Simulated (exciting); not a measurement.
Consider SnF4, space group I4/mmm.

```xyz
5
Lattice="-2.0250 2.0250 3.9650 2.0250 -2.0250 3.9650 2.0250 2.0250 -3.9650" Properties=species:S:1:pos:R:3 pbc="T T T"
Sn    0.0000    0.0000    0.0000
F     2.0250    0.0000    0.0000
F     0.0000    2.0250    0.0000
F     0.0000    0.0000    6.0506
F     0.0000    0.0000    1.8794
```

Absorber: atom 2, with 2 Sn at 2.02 Å (linear, site symmetry mmm). Method: exciting, all-electron LAPW+lo, LDA, exchange and screened direct term (singlet BSE), 3×3×4 shifted k points, 24 conduction bands, |G+q| up to 3 bohr⁻¹, full RPA screening with nempty = 49, Lorentzian half width 0.45 eV.

Q: What does the F K spectrum look like, and is there a bound core exciton?

Bound core exciton? Yes on this mesh: the first bright state (over 5 % of the brightest) lies at -0.83 eV from the Kohn–Sham onset and at -1.05 eV from the lowest bare transition of its own mesh; weaker or dark states reach down to -1.44 eV. Maxima (height): -0.8 eV (0.78), 4.5 eV (1.00), 8.5 eV (0.44) and 17.6 eV (0.21).

Energy from the Kohn–Sham onset, core level to the lowest empty state found on the meshes used; Im ε in relative units:

| E (eV) | Im ε |
| --- | --- |
| -4.0 | 0.02 |
| -3.5 | 0.03 |
| -3.0 | 0.04 |
| -2.5 | 0.07 |
| -2.0 | 0.11 |
| -1.5 | 0.26 |
| -1.0 | 0.69 |
| -0.5 | 0.56 |
| 0.0 | 0.30 |
| 0.5 | 0.23 |
| 1.0 | 0.21 |
| 1.5 | 0.18 |
| 2.0 | 0.16 |
| 2.5 | 0.16 |
| 3.0 | 0.22 |
| 3.5 | 0.37 |
| 4.0 | 0.79 |
| 4.5 | 1.00 |
| 5.0 | 0.80 |
| 5.5 | 0.45 |
| 6.0 | 0.34 |
| 6.5 | 0.30 |
| 7.0 | 0.26 |
| 7.5 | 0.24 |
| 8.0 | 0.31 |
| 8.5 | 0.44 |
| 9.0 | 0.42 |
| 9.5 | 0.27 |
| 10.0 | 0.21 |
| 10.5 | 0.18 |
| 11.0 | 0.15 |
| 11.5 | 0.16 |
| 12.0 | 0.13 |
| 12.5 | 0.12 |
| 13.0 | 0.11 |
| 13.5 | 0.09 |
| 14.0 | 0.08 |
| 14.5 | 0.07 |
| 15.0 | 0.08 |
| 15.5 | 0.10 |
| 16.0 | 0.12 |
| 16.5 | 0.15 |
| 17.0 | 0.16 |
| 17.5 | 0.21 |
| 18.0 | 0.19 |
| 18.5 | 0.18 |
| 19.0 | 0.14 |
| 19.5 | 0.12 |
| 20.0 | 0.10 |
| 20.5 | 0.09 |
| 21.0 | 0.08 |
| 21.5 | 0.07 |
| 22.0 | 0.08 |
| 22.5 | 0.07 |
| 23.0 | 0.08 |
| 23.5 | 0.09 |

A mesh of 36 points doesn't converge binding energies, and fine structure above the first lines is partly noise of the mesh. The kernel cutoff is low for a compact core orbital, so the effect of exchange is a lower bound. The zero comes from the unshifted 4×4×4 ground-state mesh; it is exact only where the band minimum lies on that mesh. The Kohn–Sham onset, 652 eV, is no photon energy: the scale needs a rigid shift. No quasiparticle correction widens the gap or stretches the bands. Vibrations and energy-dependent lifetimes are left out. The structure is a published determination, not relaxed.

Measured cost of the runs behind these results (exciting, LDA, LAPW, SnF4, 5 atoms), all on 2 MPI ranks of Arm Neoverse V1, shared host:

| run | k-mesh | empty bands | wall time |
| --- | --- | --- | --- |
| SCF | 4×4×4 | – | 2.6 min |
| core-level BSE, from stored matrix elements | 3×3×4 | 24 | 12 min |

Each time is that of one step. Some steps read the files of earlier runs, which need not all be listed here.

[Banner, clock and machine lines of the logs are left out without a mark of their own.]

[Logs are printed without paths, hosts, clocks, repeated set-up lines and the standing remarks that a program may print on its own settings, such as how far it seeks lower states.]

[Hosts, paths, dates, database ids (printed as entryN), source tags and the programs' standing remarks are cut or masked in the printed files.]
